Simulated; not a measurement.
# A breaking trace: 1-atom Au bridge, between Au (111) faces with pyramids, part 2 of 3

Aim: conductance and force as the electrodes are drawn apart.

The experiment to be reproduced. Chains of single gold atoms pulled in an STM with a force sensor at low temperature conduct close to 1 G0 and break at 1.5 ± 0.3 nN (Rubio-Bollinger et al., Phys. Rev. Lett. (2001), arXiv:cond-mat/0105277).

DFT PBE, plane waves, PAW; relaxation of a junction, electrodes held but for their tips (the session's first sound run).

So far, conductance of the junction (G₀): step 3 (transmission, displacement 0 Å) 0.936; step 5 (displacement 0.3 Å) 0.933.

## 7. The open system, displacement 0.6 Å

This step: DFT PBE, plane waves, PAW; transmission of a junction between electrodes.

input.yaml reads:

```yaml
crystal:
  lattice:
    - [8.8246926292, 0.0, 0.0]
    - [4.4123463146, 7.6424079975, 0.0]
    - [0.0, 0.0, 27.1745608592]
  atoms:
    - { symbol: Au, position: [0.722222222, 0.722222222, 0.0] }
    - { symbol: Au, position: [0.722222222, 0.055555556, 0.0] }
    - { symbol: Au, position: [0.722222222, 0.388888889, 0.0] }
    - { symbol: Au, position: [0.055555556, 0.722222222, 0.0] }
    - { symbol: Au, position: [0.055555556, 0.055555556, 0.0] }
    - { symbol: Au, position: [0.055555556, 0.388888889, 0.0] }
    - { symbol: Au, position: [0.388888889, 0.722222222, 0.0] }
    - { symbol: Au, position: [0.388888889, 0.055555556, 0.0] }
[... 51 atom lines left out ...]
    - { symbol: Au, position: [0.944444444, 0.277777778, 0.911616709] }
    - { symbol: Au, position: [0.277777778, 0.611111111, 0.911616709] }
    - { symbol: Au, position: [0.277777778, 0.944444444, 0.911616709] }
    - { symbol: Au, position: [0.277777778, 0.277777778, 0.911616709] }
kpoints:
  mp_grid: { grid: [4, 4, 1] }
scf:
  occupations: { method: fermi_dirac, width: 0.1 }
hamiltonian:
  xc: pbe
output:
  transmission:
    leads: [[54, 0]]
    e_range: [-0.42, 0.42]
    de: 0.035
    kmesh: [4, 4]
  write_potential: true
  write_density: true
  volumetric_format: npy
```

On the command line:

```
$ dft run input.yaml --threads 16 --pin off --max-ram 61440MiB --backend cuda --events-out ev --progress --plain --runs-dir out --max-vram 78GiB
```

Run time: 85 s. Hardware: 1 × NVIDIA GB200 with 16 threads of Arm Neoverse V2, shared host; peak memory 7.9 GiB; 13 min of CPU time.

The transmission, one spin by energy, zero at the Fermi level:

energy (eV), transmission, one spin and a bar from the least value:
```
   -0.420      0.931 ###########################
   -0.385      0.925 ###########################
   -0.350      0.918 ##########################
   -0.315      0.910 #########################
   -0.245      0.901 ########################
   -0.210      0.903 ########################
   -0.175      0.902 ########################
   -0.140      0.905 ########################
   -0.105      0.907 #########################
   -0.070      0.913 #########################
   -0.035      0.921 ##########################
    0.000      0.926 ###########################
    0.035      0.932 ###########################
    0.070      0.931 ###########################
    0.105      0.922 ##########################
    0.140      0.900 ########################
    0.175      0.852 ###################
    0.210      0.680 
    0.245      0.707 ###
    0.315      0.843 ##################
    0.350      0.923 ##########################
    0.385      0.955 ##############################
    0.420      0.943 #############################
```

The conductance is 0.924 G₀. The conductance is 0.99 times that of the last run that gave one. The lead's Hamiltonian steps by 40.1 meV, which the program calls too much for a lead. The largest term of the program's error estimate is 13 %, from the k-mesh.

## 8. Relaxation of the scattering region, displacement 0.9 Å

This step: DFT PBE, plane waves, PAW; relaxation of a junction, electrodes held but for their tips.

The electrodes are moved to a displacement of 0.9 Å, starting from the last relaxed geometry, with the added length put in thirds behind each tip atom and into one gap between the tips; the free atoms then relax.

The cell differs from the one that the last finished run ended in (c 27.175 → 27.475 Å).

input.yaml reads:

```yaml
crystal:
  lattice:
    - [8.8246926292, 0.0, 0.0]
    - [4.4123463146, 7.6424079975, 0.0]
    - [0.0, 0.0, 27.4745608592]
  atoms:
    - { symbol: Au, position: [0.722222222, 0.722222222, 0.0] }
    - { symbol: Au, position: [0.722222222, 0.055555556, 0.0] }
    - { symbol: Au, position: [0.722222222, 0.388888889, 0.0] }
    - { symbol: Au, position: [0.055555556, 0.722222222, 0.0] }
    - { symbol: Au, position: [0.055555556, 0.055555556, 0.0] }
    - { symbol: Au, position: [0.055555556, 0.388888889, 0.0] }
    - { symbol: Au, position: [0.388888889, 0.722222222, 0.0] }
    - { symbol: Au, position: [0.388888889, 0.055555556, 0.0] }
[... 51 atom lines left out ...]
    - { symbol: Au, position: [0.944444444, 0.277777778, 0.912581783] }
    - { symbol: Au, position: [0.277777778, 0.611111111, 0.912581783] }
    - { symbol: Au, position: [0.277777778, 0.944444444, 0.912581783] }
    - { symbol: Au, position: [0.277777778, 0.277777778, 0.912581783] }
kpoints:
  mp_grid: { grid: [2, 2, 1] }
scf:
  occupations: { method: fermi_dirac, width: 0.1 }
hamiltonian:
  xc: pbe
relax:
  constraints:
    - { sites: [0, 1, 2, 3, 4, 5, 6, 7, 8, 9, 10, 11, 12, 13, 14, 15, 16, 17, 18, 19, 20, 21, 22, 23, 24, 25, 26, 36, 37, 38, 39, 40, 41, 42, 43, 44, 45, 46, 47, 48, 49, 50, 51, 52, 53, 54, 55, 56, 57, 58, 59, 60, 61, 62] }
  f_tol: 0.05
  max_steps: 45
```

Elapsed: 8.6 s, on 1 × NVIDIA GB200 with 16 threads; peak memory 1.7 GiB.

Relaxation path:

```tsv
step	energy less that of the first step (eV)	largest force component (eV/Å)
1	0.0000	0.3537
2	-0.0242	0.2649
3	-0.0526	0.3169
4	-0.1517	0.5818
5	-0.2629	0.3891
6	-0.3266	0.4166
7	-0.3469	0.1133
8	-0.3490	0.0071
```

The atoms that moved most (Å):

```tsv
atom	dx	dy	dz	length
Au32	0.000	0.000	-0.711	0.711
Au33	0.000	0.000	0.429	0.429
Au31	0.000	0.000	-0.400	0.400
Au35	-0.064	0.037	0.081	0.110
Au36	0.000	-0.074	0.081	0.110
Au34	0.064	0.037	0.081	0.110
Au28	-0.048	-0.028	-0.079	0.096
Au30	0.000	0.055	-0.079	0.096
```

The largest force component on a free atom ends at 0.007 eV/Å, under the limit of 0.05. The apex atoms end 6.77 Å apart, and their nearest bridge atoms lie at 2.56 Å (Au–Au) and 4.20 Å (Au–Au).

## 9. The open system, displacement 0.9 Å

This step: DFT PBE, plane waves, PAW; transmission of a junction between electrodes.

input.yaml reads:

```yaml
crystal:
  lattice:
    - [8.8246926292, 0.0, 0.0]
    - [4.4123463146, 7.6424079975, 0.0]
    - [0.0, 0.0, 27.4745608592]
  atoms:
    - { symbol: Au, position: [0.722222222, 0.722222222, 0.0] }
    - { symbol: Au, position: [0.722222222, 0.055555556, 0.0] }
    - { symbol: Au, position: [0.722222222, 0.388888889, 0.0] }
    - { symbol: Au, position: [0.055555556, 0.722222222, 0.0] }
    - { symbol: Au, position: [0.055555556, 0.0555555555, 0.0] }
    - { symbol: Au, position: [0.055555556, 0.3888888885, 0.0] }
    - { symbol: Au, position: [0.388888889, 0.722222222, 0.0] }
    - { symbol: Au, position: [0.388888889, 0.0555555555, 0.0] }
[... 51 atom lines left out ...]
    - { symbol: Au, position: [0.944444444, 0.277777778, 0.912581783] }
    - { symbol: Au, position: [0.277777778, 0.611111111, 0.912581783] }
    - { symbol: Au, position: [0.277777778, 0.944444444, 0.912581783] }
    - { symbol: Au, position: [0.277777778, 0.277777778, 0.912581783] }
kpoints:
  mp_grid: { grid: [4, 4, 1] }
scf:
  occupations: { method: fermi_dirac, width: 0.1 }
hamiltonian:
  xc: pbe
output:
  transmission:
    leads: [[54, 0]]
    e_range: [-0.42, 0.42]
    de: 0.035
    kmesh: [4, 4]
  write_potential: true
  write_density: true
  volumetric_format: npy
```

The job ended after 74 s (1 × NVIDIA GB200 with 16 threads; peak memory 6.7 GiB).

The transmission, one spin by energy, zero at the Fermi level:

```tsv
energy (eV)	transmission, one spin
-0.420	0.191
-0.385	0.190
-0.350	0.190
-0.315	0.190
-0.245	0.192
-0.210	0.197
-0.175	0.199
-0.140	0.220
-0.105	0.206
-0.070	0.211
-0.035	0.216
0.000	0.221
0.035	0.226
0.070	0.225
0.105	0.235
0.140	0.236
0.175	0.232
0.210	0.192
0.245	0.204
0.315	0.252
0.350	0.269
0.385	0.273
0.420	0.269
```

The conductance is 0.221 G₀. The conductance is 0.24 times that of the last run that gave one. The lead's Hamiltonian steps by 48.8 meV, which the program calls too much for a lead. The largest term of the program's error estimate is 18 %, from the k-mesh.

## 10. Relaxing the junction, displacement 1.2 Å

This step: DFT PBE, plane waves, PAW; relaxation of a junction, electrodes held but for their tips.

The electrodes are moved to a displacement of 1.2 Å, starting from the last relaxed geometry, with the added length put in thirds behind each tip atom and into one gap between the tips; the free atoms then relax.

The cell differs from the one that the last finished run ended in (c 27.475 → 27.775 Å).

input.yaml reads:

```yaml
crystal:
  lattice:
    - [8.8246926292, 0.0, 0.0]
    - [4.4123463146, 7.6424079975, 0.0]
    - [0.0, 0.0, 27.7745608592]
  atoms:
    - { symbol: Au, position: [0.722222222, 0.722222222, 0.0] }
    - { symbol: Au, position: [0.722222222, 0.055555556, 0.0] }
    - { symbol: Au, position: [0.722222222, 0.388888889, 0.0] }
    - { symbol: Au, position: [0.055555556, 0.722222222, 0.0] }
    - { symbol: Au, position: [0.055555556, 0.055555555, 0.0] }
    - { symbol: Au, position: [0.055555556, 0.388888888, 0.0] }
    - { symbol: Au, position: [0.388888889, 0.722222222, 0.0] }
    - { symbol: Au, position: [0.388888889, 0.055555555, 0.0] }
[... 51 atom lines left out ...]
    - { symbol: Au, position: [0.944444444, 0.277777778, 0.913526009] }
    - { symbol: Au, position: [0.277777778, 0.611111111, 0.913526009] }
    - { symbol: Au, position: [0.277777778, 0.944444444, 0.913526009] }
    - { symbol: Au, position: [0.277777778, 0.277777778, 0.913526009] }
kpoints:
  mp_grid: { grid: [2, 2, 1] }
scf:
  occupations: { method: fermi_dirac, width: 0.1 }
hamiltonian:
  xc: pbe
relax:
  constraints:
    - { sites: [0, 1, 2, 3, 4, 5, 6, 7, 8, 9, 10, 11, 12, 13, 14, 15, 16, 17, 18, 19, 20, 21, 22, 23, 24, 25, 26, 36, 37, 38, 39, 40, 41, 42, 43, 44, 45, 46, 47, 48, 49, 50, 51, 52, 53, 54, 55, 56, 57, 58, 59, 60, 61, 62] }
  f_tol: 0.05
  max_steps: 45
```

It took 4.9 s on 1 × NVIDIA GB200 with 16 threads; peak memory 1.6 GiB.

The largest force component on a free atom ends at 0.018 eV/Å, under the limit of 0.05. The apex atoms end 7.12 Å apart, and their nearest bridge atoms lie at 2.55 Å (Au–Au) and 4.57 Å (Au–Au).

## 11. Transmission, displacement 1.2 Å

This step: DFT PBE, plane waves, PAW; transmission of a junction between electrodes.

input.yaml reads:

```yaml
crystal:
  lattice:
    - [8.8246926292, 0.0, 0.0]
    - [4.4123463146, 7.6424079975, 0.0]
    - [0.0, 0.0, 27.7745608592]
  atoms:
    - { symbol: Au, position: [0.722222222, 0.722222222, 0.0] }
    - { symbol: Au, position: [0.722222222, 0.055555556, 0.0] }
    - { symbol: Au, position: [0.722222222, 0.388888889, 0.0] }
    - { symbol: Au, position: [0.055555556, 0.722222222, 0.0] }
    - { symbol: Au, position: [0.0555555557, 0.0555555557, 0.0] }
    - { symbol: Au, position: [0.0555555557, 0.3888888887, 0.0] }
    - { symbol: Au, position: [0.388888889, 0.722222222, 0.0] }
    - { symbol: Au, position: [0.3888888887, 0.0555555557, 0.0] }
[... 51 atom lines left out ...]
    - { symbol: Au, position: [0.944444444, 0.277777778, 0.913526009] }
    - { symbol: Au, position: [0.277777778, 0.611111111, 0.913526009] }
    - { symbol: Au, position: [0.277777778, 0.944444444, 0.913526009] }
    - { symbol: Au, position: [0.277777778, 0.277777778, 0.913526009] }
kpoints:
  mp_grid: { grid: [4, 4, 1] }
scf:
  occupations: { method: fermi_dirac, width: 0.1 }
hamiltonian:
  xc: pbe
output:
  transmission:
    leads: [[54, 0]]
    e_range: [-0.42, 0.42]
    de: 0.035
    kmesh: [4, 4]
  write_potential: true
  write_density: true
  volumetric_format: npy
```

It took 60 s on 1 × NVIDIA GB200 with 16 threads; peak memory 6.7 GiB; 8.3 min of CPU time.

The conductance is 0.107 G₀. The conductance is 0.48 times that of the last run that gave one. The lead's Hamiltonian steps by 50.0 meV, which the program calls too much for a lead. The largest term of the program's error estimate is 31 %, from the steps of its leads' Hamiltonians or their offsets.

## 12. Relaxing the junction, displacement 1.5 Å

This step: DFT PBE, plane waves, PAW; relaxation of a junction, electrodes held but for their tips.

The electrodes are moved to a displacement of 1.5 Å, starting from the last relaxed geometry, with the added length put in thirds behind each tip atom and into one gap between the tips; the free atoms then relax.

The cell differs from the one that the last finished run ended in (c 27.775 → 28.075 Å).

input.yaml reads:

```yaml
crystal:
  lattice:
    - [8.8246926292, 0.0, 0.0]
    - [4.4123463146, 7.6424079975, 0.0]
    - [0.0, 0.0, 28.0745608592]
  atoms:
    - { symbol: Au, position: [0.722222222, 0.722222222, 0.0] }
    - { symbol: Au, position: [0.722222222, 0.055555556, 0.0] }
    - { symbol: Au, position: [0.722222222, 0.388888889, 0.0] }
    - { symbol: Au, position: [0.055555556, 0.722222222, 0.0] }
    - { symbol: Au, position: [0.055555556, 0.055555556, 0.0] }
    - { symbol: Au, position: [0.055555556, 0.388888889, 0.0] }
    - { symbol: Au, position: [0.388888889, 0.722222222, 0.0] }
    - { symbol: Au, position: [0.388888889, 0.055555556, 0.0] }
[... 51 atom lines left out ...]
    - { symbol: Au, position: [0.944444444, 0.277777778, 0.914450055] }
    - { symbol: Au, position: [0.277777778, 0.611111111, 0.914450055] }
    - { symbol: Au, position: [0.277777778, 0.944444444, 0.914450055] }
    - { symbol: Au, position: [0.277777778, 0.277777778, 0.914450055] }
kpoints:
  mp_grid: { grid: [2, 2, 1] }
scf:
  occupations: { method: fermi_dirac, width: 0.1 }
hamiltonian:
  xc: pbe
relax:
  constraints:
    - { sites: [0, 1, 2, 3, 4, 5, 6, 7, 8, 9, 10, 11, 12, 13, 14, 15, 16, 17, 18, 19, 20, 21, 22, 23, 24, 25, 26, 36, 37, 38, 39, 40, 41, 42, 43, 44, 45, 46, 47, 48, 49, 50, 51, 52, 53, 54, 55, 56, 57, 58, 59, 60, 61, 62] }
  f_tol: 0.05
  max_steps: 45
```

The job ended after 5.1 s (1 × NVIDIA GB200 with 16 threads; peak memory 1.5 GiB; 11 s of CPU time).

The largest force component on a free atom ends at 0.016 eV/Å, under the limit of 0.05. The apex atoms end 7.44 Å apart, and their nearest bridge atoms lie at 2.55 Å (Au–Au) and 4.90 Å (Au–Au).

## 13. The open system, displacement 1.5 Å

This step: DFT PBE, plane waves, PAW; transmission of a junction between electrodes.

input.yaml reads:

```yaml
crystal:
  lattice:
    - [8.8246926292, 0.0, 0.0]
    - [4.4123463146, 7.6424079975, 0.0]
    - [0.0, 0.0, 28.0745608592]
  atoms:
    - { symbol: Au, position: [0.722222222, 0.722222222, 0.0] }
    - { symbol: Au, position: [0.722222222, 0.055555556, 0.0] }
    - { symbol: Au, position: [0.722222222, 0.388888889, 0.0] }
    - { symbol: Au, position: [0.055555556, 0.722222222, 0.0] }
    - { symbol: Au, position: [0.0555555557, 0.0555555557, 0.0] }
    - { symbol: Au, position: [0.0555555557, 0.3888888887, 0.0] }
    - { symbol: Au, position: [0.388888889, 0.722222222, 0.0] }
    - { symbol: Au, position: [0.3888888887, 0.0555555557, 0.0] }
[... 51 atom lines left out ...]
    - { symbol: Au, position: [0.944444444, 0.277777778, 0.914450055] }
    - { symbol: Au, position: [0.277777778, 0.611111111, 0.914450055] }
    - { symbol: Au, position: [0.277777778, 0.944444444, 0.914450055] }
    - { symbol: Au, position: [0.277777778, 0.277777778, 0.914450055] }
kpoints:
  mp_grid: { grid: [4, 4, 1] }
scf:
  occupations: { method: fermi_dirac, width: 0.1 }
hamiltonian:
  xc: pbe
output:
  transmission:
    leads: [[54, 0]]
    e_range: [-0.42, 0.42]
    de: 0.035
    kmesh: [4, 4]
  write_potential: true
  write_density: true
  volumetric_format: npy
```

Elapsed: 63 s, on 1 × NVIDIA GB200 with 16 threads; peak memory 6.4 GiB; 8.4 min of CPU time.

The conductance is 0.0532 G₀. The conductance is 0.50 times that of the last run that gave one. The lead's Hamiltonian steps by 50.4 meV, which the program calls too much for a lead. The largest term of the program's error estimate is 59 %, from band edges of the leads and from resonances.

## 14. Relaxation of the scattering region, displacement 1.9 Å

This step: DFT PBE, plane waves, PAW; relaxation of a junction, electrodes held but for their tips.

The electrodes are moved to a displacement of 1.9 Å, starting from the last relaxed geometry, with the added length put in thirds behind each tip atom and into one gap between the tips; the free atoms then relax.

The cell differs from the one that the last finished run ended in (c 28.075 → 28.475 Å).

input.yaml reads:

```yaml
crystal:
  lattice:
    - [8.8246926292, 0.0, 0.0]
    - [4.4123463146, 7.6424079975, 0.0]
    - [0.0, 0.0, 28.4745608592]
  atoms:
    - { symbol: Au, position: [0.722222222, 0.722222222, 0.0] }
    - { symbol: Au, position: [0.722222222, 0.055555556, 0.0] }
    - { symbol: Au, position: [0.722222222, 0.388888889, 0.0] }
    - { symbol: Au, position: [0.055555556, 0.722222222, 0.0] }
    - { symbol: Au, position: [0.055555556, 0.055555556, 0.0] }
    - { symbol: Au, position: [0.055555556, 0.388888889, 0.0] }
    - { symbol: Au, position: [0.388888889, 0.722222222, 0.0] }
    - { symbol: Au, position: [0.388888889, 0.055555556, 0.0] }
[... 51 atom lines left out ...]
    - { symbol: Au, position: [0.944444444, 0.277777778, 0.915651829] }
    - { symbol: Au, position: [0.277777778, 0.611111111, 0.915651829] }
    - { symbol: Au, position: [0.277777778, 0.944444444, 0.915651829] }
    - { symbol: Au, position: [0.277777778, 0.277777778, 0.915651829] }
kpoints:
  mp_grid: { grid: [2, 2, 1] }
scf:
  occupations: { method: fermi_dirac, width: 0.1 }
hamiltonian:
  xc: pbe
relax:
  constraints:
    - { sites: [0, 1, 2, 3, 4, 5, 6, 7, 8, 9, 10, 11, 12, 13, 14, 15, 16, 17, 18, 19, 20, 21, 22, 23, 24, 25, 26, 36, 37, 38, 39, 40, 41, 42, 43, 44, 45, 46, 47, 48, 49, 50, 51, 52, 53, 54, 55, 56, 57, 58, 59, 60, 61, 62] }
  f_tol: 0.05
  max_steps: 45
```

Wall time 4 s (1 × NVIDIA GB200 with 16 threads); peak memory 1.6 GiB.

The largest force component on a free atom ends at 0.015 eV/Å, under the limit of 0.05. The apex atoms end 7.85 Å apart, and their nearest bridge atoms lie at 2.54 Å (Au–Au) and 5.31 Å (Au–Au).

## 15. The open system, displacement 1.9 Å

This step: DFT PBE, plane waves, PAW; transmission of a junction between electrodes.

input.yaml reads:

```yaml
crystal:
  lattice:
    - [8.8246926292, 0.0, 0.0]
    - [4.4123463146, 7.6424079975, 0.0]
    - [0.0, 0.0, 28.4745608592]
  atoms:
    - { symbol: Au, position: [0.722222222, 0.722222222, 0.0] }
    - { symbol: Au, position: [0.722222222, 0.055555556, 0.0] }
    - { symbol: Au, position: [0.722222222, 0.388888889, 0.0] }
    - { symbol: Au, position: [0.055555556, 0.722222222, 0.0] }
    - { symbol: Au, position: [0.0555555557, 0.0555555557, 0.0] }
    - { symbol: Au, position: [0.0555555557, 0.3888888887, 0.0] }
    - { symbol: Au, position: [0.388888889, 0.722222222, 0.0] }
    - { symbol: Au, position: [0.3888888887, 0.0555555557, 0.0] }
[... 51 atom lines left out ...]
    - { symbol: Au, position: [0.944444444, 0.277777778, 0.915651829] }
    - { symbol: Au, position: [0.277777778, 0.611111111, 0.915651829] }
    - { symbol: Au, position: [0.277777778, 0.944444444, 0.915651829] }
    - { symbol: Au, position: [0.277777778, 0.277777778, 0.915651829] }
kpoints:
  mp_grid: { grid: [4, 4, 1] }
scf:
  occupations: { method: fermi_dirac, width: 0.1 }
hamiltonian:
  xc: pbe
output:
  transmission:
    leads: [[54, 0]]
    e_range: [-0.42, 0.42]
    de: 0.035
    kmesh: [4, 4]
  write_potential: true
  write_density: true
  volumetric_format: npy
```

It took 74 s on 1 × NVIDIA GB200 with 16 threads; peak memory 6.3 GiB.

The conductance is 0.0212 G₀. The conductance is 0.40 times that of the last run that gave one. The lead's Hamiltonian steps by 50.5 meV, which the program calls too much for a lead. The largest term of the program's error estimate is 27 %, from the steps of its leads' Hamiltonians or their offsets.

(Continued in part 3 of 3.)

[Logs are printed without paths, hosts, clocks, repeated set-up lines and the standing remarks that a program may print on its own settings, such as how far it seeks lower states.]

[Hosts, paths, dates, database ids (printed as entryN), source tags and the programs' standing remarks are cut or masked in the printed files.]
